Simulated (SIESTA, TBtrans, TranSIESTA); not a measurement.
# Green-function transport: point contact of two Pt(111) tips, apexes (Pt and Pt) 3.16 Å apart as built, 3 x 3 cell (relaxed at zero bias, lead layers held), part 2 of 4

The experiment to be met: the conductance histogram of clean platinum break junctions at 4.2 K has a large peak at 1.4 to 1.8 G0, from contacts of one atom (Measurement of the conductance of a hydrogen molecule (2002), arXiv cond-mat/0208407). Aim: how much does the transmission of point contact of two Pt(111) tips, apexes (Pt and Pt) 3.16 Å apart as built, 3 x 3 cell (relaxed at zero bias, lead layers held) hang on the level of theory, and what does each level cost? The current runs along the third cell vector; the first and last atoms are layers of the leads.

SIESTA 5.4.2, TBtrans 5.4.2 and TranSIESTA 5.4.2; PBE, numerical atomic orbitals (SZP), PseudoDojo norm-conserving files converted to PSML; other levels are named step by step (the session's first sound run).

So far. Step 2 (Relaxation with the leads held): The path lists 10 of the run's 17 geometries, picked evenly, with step numbers rebuilt afterwards that can be off by one. From the first geometry to the last the energy changes by -0.908 eV. Step 3 (One principal layer of the lead): SIESTA lists orbital radii in bohr. The longest on the lead's atoms, 6.39 bohr, is 3.38 Å, so two such orbitals overlap up to 6.77 Å; the nearest atoms of layers two apart are 9.31 Å apart.

## (4) Self-consistent junction, 0 V, case PBE, SZP, periodic

This step: PBE, numerical atomic orbitals (SZP), PseudoDojo norm-conserving files converted to PSML; periodic run of the junction (SIESTA 5.4.2).

System of this step: point contact of two Pt(111) tips, apexes (Pt and Pt) 3.16 Å apart as built, 3 x 3 cell as built, then relaxed. The cell holds 71 atoms: 71 Pt. Its edges and angles: a = 8.422 Å, b = 8.422 Å, c = 25.852 Å, α = 90.0°, β = 90.0°, γ = 60.0°. Regions: left electrode layer, 27 atoms (27 Pt); scattering region, 17 atoms (17 Pt); right electrode layer, 27 atoms (27 Pt). The structure's axis is c.

The junction runs as a periodic cell, and its Hamiltonian is saved for the transmission.

The input, DEV.fdf:

```
SystemLabel DEV
NumberOfAtoms 71
NumberOfSpecies 1
%block ChemicalSpeciesLabel
  1 78 Pt
%endblock ChemicalSpeciesLabel
LatticeConstant 1.0 Ang
%block LatticeVectors
  8.421642 0.000000 0.000000
  4.210821 7.293356 0.000000
  0.000000 0.000000 25.851598
%endblock LatticeVectors
AtomicCoordinatesFormat Ang
%block AtomicCoordinatesAndAtomicSpecies
  0.000000 0.000000 1.146040 1
  1.403607 2.431119 1.146040 1
  2.807214 4.862237 1.146040 1
  2.807214 0.000000 1.146040 1
  4.210821 2.431119 1.146040 1
  5.614428 4.862237 1.146040 1
  5.614428 0.000000 1.146040 1
  7.018035 2.431119 1.146040 1
  8.421642 4.862237 1.146040 1
  1.403607 0.810373 3.438121 1
  2.807214 3.241491 3.438121 1
  4.210821 5.672610 3.438121 1
  4.210821 0.810373 3.438121 1
  5.614428 3.241491 3.438121 1
  7.018035 5.672610 3.438121 1
  7.018035 0.810373 3.438121 1
  8.421642 3.241491 3.438121 1
  9.825249 5.672610 3.438121 1
  2.807214 1.620746 5.730201 1
  4.210821 4.051864 5.730201 1
  5.614428 6.482983 5.730201 1
  5.614428 1.620746 5.730201 1
  7.018035 4.051864 5.730201 1
  8.421642 6.482983 5.730201 1
  8.421642 1.620746 5.730201 1
  9.825249 4.051864 5.730201 1
  11.228856 6.482983 5.730201 1
  4.219120 2.435909 7.860240 1
  5.615456 4.855817 7.859848 1
  7.012989 2.435222 7.859848 1
  5.616153 3.242489 9.884841 1
  5.614396 3.241475 13.661481 1
  4.219329 2.436028 15.684122 1
  5.613161 4.851469 15.683991 1
  7.008076 2.435404 15.683989 1
  2.807214 1.620746 17.829316 1
  4.210821 4.051864 17.829316 1
  5.614428 6.482983 17.829316 1
  5.614428 1.620746 17.829316 1
  7.018035 4.051864 17.829316 1
  8.421642 6.482983 17.829316 1
  8.421642 1.620746 17.829316 1
  9.825249 4.051864 17.829316 1
  11.228856 6.482983 17.829316 1
  0.000000 0.000000 20.121396 1
  1.403607 2.431119 20.121396 1
  2.807214 4.862237 20.121396 1
  2.807214 0.000000 20.121396 1
  4.210821 2.431119 20.121396 1
  5.614428 4.862237 20.121396 1
  5.614428 0.000000 20.121396 1
  7.018035 2.431119 20.121396 1
  8.421642 4.862237 20.121396 1
  1.403607 0.810373 22.413477 1
  2.807214 3.241491 22.413477 1
  4.210821 5.672610 22.413477 1
  4.210821 0.810373 22.413477 1
  5.614428 3.241491 22.413477 1
  7.018035 5.672610 22.413477 1
  7.018035 0.810373 22.413477 1
  8.421642 3.241491 22.413477 1
  9.825249 5.672610 22.413477 1
  2.807214 1.620746 24.705557 1
  4.210821 4.051864 24.705557 1
  5.614428 6.482983 24.705557 1
  5.614428 1.620746 24.705557 1
  7.018035 4.051864 24.705557 1
  8.421642 6.482983 24.705557 1
  8.421642 1.620746 24.705557 1
  9.825249 4.051864 24.705557 1
  11.228856 6.482983 24.705557 1
%endblock AtomicCoordinatesAndAtomicSpecies
XC.Functional GGA
XC.Authors PBE
PAO.BasisSize SZP
PAO.EnergyShift 0.01 Ry
PAO.SplitNorm 0.15
Mesh.Cutoff 300 Ry
ElectronicTemperature 300 K
Spin non-polarized
MaxSCFIterations 200
SCF.MustConverge true
SCF.DM.Tolerance 0.0001
SCF.H.Tolerance 0.001 eV
SCF.Mixer.Method Pulay
SCF.Mixer.Weight 0.05
SCF.Mixer.History 10
WriteMullikenPop 1
%block kgrid.MonkhorstPack
  4 0 0 0.0
  0 4 0 0.0
  0 0 2 0.0
%endblock kgrid.MonkhorstPack
%block TS.Elecs
  Left
  Right
%endblock TS.Elecs
%block TS.Elec.Left
  HS ELEC.TSHS
  chemical-potential Left
  semi-inf-direction -A3
  electrode-position 1
  bulk false
  Eta 0.0001 eV
  Out-of-core true
  tbt.Out-of-core false
%endblock TS.Elec.Left
%block TS.Elec.Right
  HS ELEC.TSHS
  chemical-potential Right
  semi-inf-direction +A3
  electrode-position end -1
  bulk false
  Eta 0.0001 eV
  Out-of-core true
  tbt.Out-of-core false
%endblock TS.Elec.Right
%block TS.ChemPots
  Left
  Right
%endblock TS.ChemPots
%block TS.ChemPot.Left
  mu V/2
  contour.eq
    begin
      C-Left
      T-Left
    end
%endblock TS.ChemPot.Left
%block TS.Contour.C-Left
  part circle
  from -120.0 eV + V/2 to -10 kT + V/2
  points 40
  method g-legendre
%endblock TS.Contour.C-Left
%block TS.Contour.T-Left
  part tail
  from prev to inf
  points 10
  method g-fermi
%endblock TS.Contour.T-Left
%block TS.ChemPot.Right
  mu -V/2
  contour.eq
    begin
      C-Right
      T-Right
    end
%endblock TS.ChemPot.Right
%block TS.Contour.C-Right
  part circle
  from -120.0 eV - V/2 to -10 kT - V/2
  points 40
  method g-legendre
%endblock TS.Contour.C-Right
%block TS.Contour.T-Right
  part tail
  from prev to inf
  points 10
  method g-fermi
%endblock TS.Contour.T-Right
TS.Elecs.Neglect.Principal true
TS.Contours.Eq.Pole 2.5 eV
%block TS.Contours.nEq
  neq
%endblock TS.Contours.nEq
%block TS.Contour.nEq.neq
  part line
  from -|V|/2 - 5 kT to |V|/2 + 5 kT
  delta 0.02 eV
  method mid-rule
%endblock TS.Contour.nEq.neq
SaveElectrostaticPotential true
DM.UseSaveDM true
SolutionMethod diagon
TS.HS.Save true
```

On the command line:

```console
OMP_NUM_THREADS=1 mpirun -n 8 siesta DEV.fdf > periodic.scf0.out
```

The log of the run:

```text
[set-up: chosen lines alone; mixer, timer, moment and ruler lines and repeats of a warning are left out throughout]
                           *  WELCOME TO SIESTA  *
reinit: Reading from file DEV.fdf
reinit: System Label: DEV
Semicore shell(s) with  8 electrons included in the valence for Pt
# WARNING: This information might be incomplete!
siesta: System type = bulk
initatomlists: Number of atoms, orbitals, and projectors:     71   923  2272
redata: Spin configuration                          = none
redata: Mesh Cutoff                                 =   300.0000 Ry
redata: Max. number of SCF Iter                     =      200
Total number of electrons:  1278.000000
siesta: k-grid: Number of k-points = 23
Attempting to read DM from file... Failed...
InitMesh: MESH = 80 x 80 x 270 = 1728000
InitMesh: Mesh cutoff (required, used) =   300.000   301.477 Ry
[...]
iscf     Eharris(eV)        E_KS(eV)     FreeEng(eV)     dDmax    Ef(eV) dHmax(eV)
   scf:    1  -249321.675356  -251219.337337  -251219.590913  0.683122  0.282073 89.288968
   scf:    2  -206411.922442  -239009.552789  -239009.710066  1.683301 -0.293892354.226129
   scf:    3  -251686.688604  -252059.222016  -252059.531827  1.591716 -0.394031 19.836333
   scf:    4  -251945.818567  -252008.771582  -252009.064322  0.048710 -0.333448 27.978166
   scf:    5  -251854.910313  -251963.739548  -251964.035341  0.079828 -0.444196 44.838935
   scf:    6  -251730.303093  -252051.527096  -252051.839441  0.336816 -1.384883 27.277114
   scf:    7  -251879.913586  -252006.440400  -252006.760610  0.371088 -1.787131 41.905585
   scf:    8  -252173.752933  -252104.550023  -252104.894858  0.132171 -1.958684 28.786942
   scf:    9  -251272.005347  -251954.718442  -251955.012374  0.222036 -2.530003 46.079574
   scf:   10  -252219.582492  -252178.688222  -252179.026886  0.207798 -2.741547  5.613782
   scf:   11  -252180.627358  -252184.395036  -252184.741975  0.088549 -2.780537  3.846638
   scf:   12  -252185.216006  -252186.017011  -252186.363392  0.058874 -2.876743  3.068469
   scf:   13  -252183.268892  -252186.642784  -252187.002512  0.034377 -2.900343  3.502358
   scf:   14  -252187.257434  -252187.805819  -252188.162222  0.027309 -2.907800  1.664778
   scf:   15  -252187.824829  -252187.954835  -252188.315187  0.016145 -2.918658  0.750755
   scf:   16  -252188.006658  -252188.003435  -252188.363900  0.007773 -2.933949  0.238535
   scf:   17  -252188.003738  -252188.006885  -252188.367134  0.002392 -2.934518  0.143869
   scf:   18  -252188.002136  -252188.006686  -252188.367611  0.001172 -2.934497  0.120856
   scf:   19  -252188.008240  -252188.008533  -252188.369447  0.001140 -2.934636  0.093441
   scf:   20  -252188.009341  -252188.009125  -252188.370554  0.000951 -2.933453  0.037338
   scf:   21  -252188.009313  -252188.009313  -252188.371548  0.001315 -2.933039  0.024295
   scf:   22  -252188.008905  -252188.009127  -252188.371736  0.000554 -2.933343  0.019165
   scf:   23  -252188.008929  -252188.009031  -252188.371807  0.000265 -2.933880  0.012383
   scf:   24  -252188.008916  -252188.008976  -252188.371848  0.000194 -2.934253  0.006077
   scf:   25  -252188.008847  -252188.008915  -252188.371889  0.000264 -2.934348  0.002854
   scf:   26  -252188.008796  -252188.008857  -252188.371901  0.000139 -2.934265  0.002828
   scf:   27  -252188.008823  -252188.008840  -252188.371903  0.000052 -2.934303  0.001465
   scf:   28  -252188.008819  -252188.008830  -252188.371904  0.000018 -2.934274  0.001930
   scf:   29  -252188.008821  -252188.008825  -252188.371905  0.000023 -2.934306  0.001606
   scf:   30  -252188.008815  -252188.008820  -252188.371906  0.000032 -2.934445  0.001141
   scf:   31  -252188.008835  -252188.008827  -252188.371907  0.000021 -2.934495  0.000988
SCF Convergence by DM+H criterion
max |DM_out - DM_in|         :     0.0000214514
max |H_out - H_in|      (eV) :     0.0009880260
SCF cycle converged after 31 iterations
[...]
siesta: E_KS(eV) =          -252188.0088
[...]
Max    1.114026    constrained
[...]
siesta: Final energy (eV):
siesta:  Band Struct. =  -42366.634853
siesta:       Kinetic =   71781.412520
siesta:       Hartree =  460726.934486
siesta:         Edftu =       0.000000
siesta:       Eso     =       0.000000
siesta:    Ext. field =       0.000000
siesta:         Exch. =  -43062.397925
siesta:         Corr. =   -2772.991733
siesta:     Bulk bias =       0.000000
siesta:   Exch.-corr. =  -45835.389658
siesta:  Ion-electron =-1002770.548793
siesta:       Ion-ion =  263909.582618
siesta:       Ekinion =       0.000000
siesta: D3 dispersion =       0.000000
siesta:         Total = -252188.008827
siesta:         Fermi =      -2.934495
[...]
WARNING: BASIS_ENTHALPY and BASIS_HARRIS_ENTHALPY files are deprecated. They will be removed in future releases.
[...]
dhscf: Vacuum level (max, mean) =    1.898449    1.543086 eV
[...]
Job completed
Job completed
```

The job ended after 15 min (8 MPI ranks of Arm Neoverse N1, shared host; peak memory 2 GiB).

Numbers from this step:

```yaml
free_energy: -252188.3719 eV
fermi_energy: -2.934 eV
orbitals: 923
```

This run is periodic; the leads' self-energies come in only at the next step. The largest force on an atom between the electrode layers is 1.0 eV/Å; atoms there that the relaxation held count too.

## (5) T(E) at 0 V, case PBE, SZP, periodic

This step: PBE, numerical atomic orbitals (SZP), PseudoDojo norm-conserving files converted to PSML; Hamiltonian of the periodic cell between leads' self-energies (TBtrans 5.4.2).

T(E) comes from the Green function of the saved Hamiltonian with both leads attached, energy by energy.

The input, TBT.fdf:

```
TS.Voltage 0 eV
TBT.HS DEV.TSHS
%block TBT.k
  4 0 0 0.0
  0 4 0 0.0
  0 0 1 0.0
%endblock TBT.k
%block TBT.Contour.line
  from -1.02 eV to 1.02 eV
  delta 0.04 eV
  method mid-rule
%endblock TBT.Contour.line
TBT.T.Bulk true
TBT.DOS.Gf true
TBT.T.Eig 5
TBT.Elecs.Eta 0.0001 eV
%include DEV.fdf
```

On the command line:

```console
OMP_NUM_THREADS=1 mpirun -n 8 tbtrans TBT.fdf > periodic.tbt0.out
```

The log of the run:

```text
[set-up: chosen lines alone; mixer, timer, moment and ruler lines and repeats of a warning are left out throughout]
                           *  WELCOME TO TBtrans  *
reinit: Reading from file TBT.fdf
reinit: System Label: DEV
tbt: Number of transport k-points = 10
tbt: Electronic temperature (reference)             =  300.0000 K
tbt: No applied bias
tbt:           >> Electrodes <<
tbt: >> Left
tbt:   Chemical shift                               =    0.000000 eV
tbt:   Electronic temperature                       =  300.000000 K
tbt:   Electrode self-energy imaginary Eta          =  0.1000E-03 eV
tbt: >> Right
tbt:   Chemical shift                               =    0.000000 eV
tbt:   Electronic temperature                       =  300.000000 K
tbt:   Electrode self-energy imaginary Eta          =  0.1000E-03 eV
ts:              >> TBtrans contour <<
 Left principal cell is perfect!
 Right principal cell is perfect!
Region (17): [A]-device
  [ 28 -- 44 ]
  [ 1 -- 27 ]
  [ 28 -- 31 ]
  [ 45 -- 71 ]
  [ 32 -- 44 ]
Region (2): [TRI] device region
tbt: [memory] sum of electrode and sparse: 31.225 MB
tbt: Estimated file size of DEV.TBT.nc: 1.822 MB
[...]
Currents (ensure entire Fermi function window):
Left -> Right, V [V] / I [A]:  0.00000     V /  0.00000     A
Left -> Right, V [V] / P [W]:  0.00000     V /  0.00000     W
```

The job ended after 8.2 min (8 MPI ranks; peak memory 0.82 GiB).

This step gave:

| Quantity | Value |
| --- | --- |
| transmission at the Fermi level | 0.9534 |
| open channels of the lead | 16.23 |
| conductance | 1.006 G₀ |

One spin. The transmission by energy, zero at the Fermi level:

```
energy (eV)  transmission
     -1.000         0.235
     -0.960         0.219
     -0.880         0.230
     -0.840         0.227
     -0.800         0.214
     -0.720         0.298
     -0.680         0.387
     -0.640         0.428
     -0.560         0.473
     -0.520         0.398
     -0.440         0.366
     -0.400         0.356
     -0.360         0.379
     -0.280         0.502
     -0.240         0.569
     -0.200         0.588
     -0.120         0.605
     -0.080         0.801
     -0.040          1.07
      0.000         0.953
      0.040          1.19
      0.080         0.920
      0.120         0.837
      0.200         0.827
      0.240         0.829
      0.280         0.783
      0.360         0.708
      0.400         0.689
      0.440         0.696
      0.520         0.656
      0.560         0.670
      0.640         0.699
      0.680         0.714
      0.720         0.710
      0.800         0.704
      0.840         0.699
      0.880         0.698
      0.960         0.701
      1.000         0.705
```

At the mean Fermi level; k in fractions of b1, b2. Transmission by k:

```
   k1         k2  weight       t
-0.25   6.68e-18   0.125  0.9217
    0          0  0.0625  0.8925
  0.5  -1.34e-17  0.0625  0.5611
-0.25       0.25   0.125   1.192
    0       0.25   0.125  0.9217
 0.25       0.25   0.125  0.9207
  0.5       0.25   0.125   1.192
-0.25        0.5   0.125   1.192
    0        0.5  0.0625  0.5611
  0.5        0.5  0.0625  0.5603
```

One spin. Table of open channels of the lead by energy, zero at the Fermi level:

```
energy (eV)  open channels of the lead
     -1.000                       16.9
     -0.960                       17.6
     -0.880                       15.7
     -0.840                       16.5
     -0.800                       14.6
     -0.720                       13.9
     -0.680                       13.9
     -0.640                       13.9
     -0.560                       14.6
     -0.520                       13.9
     -0.440                       16.9
     -0.400                       16.1
     -0.360                       16.5
     -0.280                       17.6
     -0.240                       17.6
     -0.200                       17.2
     -0.120                       18.7
     -0.080                       17.3
     -0.040                       16.6
      0.000                       16.2
      0.040                       13.2
      0.080                       12.2
      0.120                       11.8
      0.200                       11.8
      0.240                       9.18
      0.280                       7.68
      0.360                       7.31
      0.400                       8.05
      0.440                       6.19
      0.520                       7.67
      0.560                       6.93
      0.640                       6.19
      0.680                       6.19
      0.720                       6.19
      0.800                       5.81
      0.840                       5.81
      0.880                       5.81
      0.960                       5.81
      1.000                       5.81
```

Table of eigenchannel transmission by energy, zero at the Fermi level:

```
energy (eV)  channel 1  channel 2  channel 3  channel 4
     -1.000      0.220     0.0124    0.00281     3.7e-4
     -0.920      0.191     0.0265    0.00619     1.3e-4
     -0.840      0.185     0.0250     0.0166     9.8e-5
     -0.760      0.170     0.0313     0.0175     9.0e-5
     -0.680      0.340     0.0317     0.0152     1.2e-4
     -0.600      0.436     0.0231    0.00904     6.6e-5
     -0.520      0.373     0.0173    0.00680     3.4e-5
     -0.440      0.328     0.0283    0.00903     2.3e-5
     -0.360      0.327     0.0355     0.0166     1.7e-5
     -0.280      0.393     0.0693     0.0392     1.8e-5
     -0.200      0.426      0.100     0.0617     1.7e-5
     -0.120      0.362      0.146     0.0969     1.7e-5
     -0.040      0.669      0.296      0.103     3.4e-5
      0.000      0.614      0.204      0.135     4.4e-5
      0.040      0.812      0.304     0.0769     3.7e-5
      0.120      0.749     0.0560     0.0322     7.2e-6
      0.200      0.770     0.0411     0.0168     4.4e-6
      0.280      0.761     0.0149    0.00677     2.5e-6
      0.360      0.696    0.00903    0.00364     1.5e-6
      0.440      0.688    0.00556    0.00281     6.6e-7
      0.520      0.648    0.00508    0.00264     5.8e-7
      0.600      0.660    0.00512    0.00306     4.1e-7
      0.680      0.706    0.00489    0.00284     2.6e-7
      0.760      0.700    0.00505    0.00292     2.5e-7
      0.840      0.692    0.00469    0.00308     2.7e-7
      0.920      0.690    0.00467    0.00330     2.9e-7
      1.000      0.696    0.00483    0.00357     3.3e-7
```

The conductance is 1.01 G0. The largest eigenchannels at the Fermi level pass 0.61, 0.20 and 0.14 (means over the transverse mesh). By hand: With G0 = 2e²/h = 77.48 µS, G = 1.01 × 77.48 µS = 77.9 µS, a resistance of 12.8 kΩ a cell.

## (6) The junction at zero bias, case basis SZ

This step: PBE, numerical atomic orbitals (SZ), PseudoDojo norm-conserving files converted to PSML; periodic run of the junction (SIESTA 5.4.2).

Changed here: basis SZ. A smaller basis is cheaper as a rule and a larger one more complete; the conductance shows what that is worth. The electrode was run again at this level first.

DEV.fdf, as its differences from that of step 4:

```diff
@@ -88,3 +88,3 @@
 XC.Authors PBE
-PAO.BasisSize SZP
+PAO.BasisSize SZ
 PAO.EnergyShift 0.01 Ry
```

On the command line:

```console
OMP_NUM_THREADS=1 mpirun -n 8 siesta DEV.fdf > sz.scf0.out
```

The log of the run:

```text
[...]
initatomlists: Number of atoms, orbitals, and projectors:     71   710  2272
siesta: k-grid: Number of k-points = 23
Attempting to read DM from file... Failed...
InitMesh: MESH = 80 x 80 x 270 = 1728000
[...]
iscf     Eharris(eV)        E_KS(eV)     FreeEng(eV)     dDmax    Ef(eV) dHmax(eV)
[...]
scf:   27  -251948.867435  -251948.867438  -251949.198820  0.000097 -0.312891  0.002690
   scf:   28  -251948.867424  -251948.867432  -251949.198828  0.000264 -0.312632  0.003230
   scf:   29  -251948.867427  -251948.867430  -251949.198830  0.000084 -0.312599  0.001389
   scf:   30  -251948.867414  -251948.867422  -251949.198831  0.000069 -0.312587  0.000728
[...]
SCF Convergence by DM+H criterion
max |DM_out - DM_in|         :     0.0000694342
max |H_out - H_in|      (eV) :     0.0007278416
SCF cycle converged after 30 iterations
siesta:         Total = -251948.867422
siesta:         Fermi =      -0.312587
dhscf: Vacuum level (max, mean) =    0.900931    0.856402 eV
Job completed
```

Wall time 8.4 min (8 MPI ranks); peak memory 1.7 GiB.

[end of part 2 of 4]

[Logs are printed without paths, hosts, clocks, repeated set-up lines and the standing remarks that a program may print on its own settings, such as how far it seeks lower states.]

[Hosts, paths, dates, database ids (printed as entryN), source tags and the programs' standing remarks are cut or masked in the printed files.]

[The hand estimate by Mott's formula is printed only where it lies within 25 % of the full integral.]
